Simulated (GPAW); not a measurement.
NaTeH6O6F (R3) has these O sites:
A. atom 4: 1 H at 1.03 Å, 1 H at 1.72 Å and 1 Te at 1.96 Å (distorted pyramidal, site symmetry 1), then 1 F at 2.53 Å and 1 O at 2.62 Å
B. atom 7: 1 H at 1.00 Å, 1 Te at 1.95 Å and 1 Na at 2.39 Å (distorted trigonal planar, site symmetry 1), then 1 O at 2.62 Å and 1 H at 2.65 Å

Their O K edges were computed (GPAW, LDA, full core hole (charged cell), 15-atom cell with 5.7 Å between holes, 4×4×4 k points, dipole transitions, Gaussian full width 0.9 eV up to 4 eV, rising linearly to 3.5 eV at 25 eV) and are given in random order.

On one photon-energy scale, from the lowest onset; each scaled to a mean of 1 over its first 20 eV.

```csv
E (eV),spectrum 1,spectrum 2
-2.0,0.00,0.00
-1.5,0.00,0.00
-1.0,0.00,0.00
-0.5,0.07,0.05
0.0,0.75,0.65
0.5,1.81,1.88
1.0,0.89,1.15
1.5,0.08,0.14
2.0,0.00,0.00
2.5,0.00,0.00
3.0,0.03,0.00
3.5,0.38,0.08
4.0,1.42,0.59
4.5,1.91,1.39
5.0,1.78,1.74
5.5,1.48,1.69
6.0,1.48,1.62
6.5,1.78,1.73
7.0,2.28,2.16
7.5,2.56,2.56
8.0,2.41,2.50
8.5,2.02,2.23
9.0,1.53,1.97
9.5,1.11,1.77
10.0,0.85,1.65
10.5,0.75,1.49
11.0,0.74,1.25
11.5,0.76,0.97
12.0,0.80,0.76
12.5,0.82,0.65
13.0,0.80,0.58
13.5,0.74,0.52
14.0,0.67,0.45
14.5,0.62,0.40
15.0,0.62,0.39
15.5,0.64,0.41
16.0,0.65,0.45
16.5,0.66,0.49
17.0,0.67,0.53
17.5,0.67,0.57
18.0,0.67,0.60
18.5,0.68,0.62
19.0,0.68,0.62
19.5,0.68,0.62
20.0,0.70,0.63
20.5,0.72,0.66
21.0,0.75,0.70
21.5,0.79,0.75
22.0,0.81,0.79
22.5,0.83,0.83
23.0,0.83,0.85
23.5,0.82,0.85
24.0,0.80,0.84
24.5,0.78,0.82
25.0,0.77,0.79
25.5,0.77,0.77
26.0,0.78,0.75
26.5,0.80,0.73
27.0,0.82,0.72
27.5,0.83,0.71
28.0,0.84,0.70
28.5,0.85,0.70
29.0,0.85,0.69
29.5,0.85,0.69
30.0,0.85,0.70
30.5,0.85,0.71
31.0,0.85,0.72
31.5,0.86,0.73
32.0,0.86,0.74
```

Question: Which spectrum belongs to which site?

Spectrum 1 is B (onset at +0.00 eV, maxima 0.5 eV (1.81), 4.6 eV (1.91) and 7.6 eV (2.56) above its own zero). Spectrum 2 is A (onset at +0.07 eV, maxima 0.5 eV (1.94), 5.1 eV (1.76) and 7.6 eV (2.59) above its own zero).

What the underlying runs cost (GPAW, LDA, NaTeH6O6F, 15 atoms, k-mesh 4×4×4, cutoff 500 eV), all on 4 MPI ranks of Intel Xeon Platinum 8488C (Sapphire Rapids), shared host:

| run | spectrum's k-mesh | empty bands | core hole | runs | wall time |
| --- | --- | --- | --- | --- | --- |
| SCF | – | – | – | 1 | 23 s |
| core-level spectrum | 4×4×4 | 89 | FCH | 2 | 65 to 66 s each |

[Banner, clock and machine lines of the logs are left out without a mark of their own.]

[Logs are printed without paths, hosts, clocks, repeated set-up lines and the standing remarks that a program may print on its own settings, such as how far it seeks lower states.]

[Hosts, paths, dates, database ids (printed as entryN), source tags and the programs' standing remarks are cut or masked in the printed files.]

[Lists of maxima count a maximum above −3 eV only where it reaches 4 % of the highest in the window and stands out from its surroundings by 2 % of it (1.5 % where it reaches 55 %); shoulders and weaker maxima are passed over, and of the rest the first, up to two pre-edge ones and the few strongest are named.]
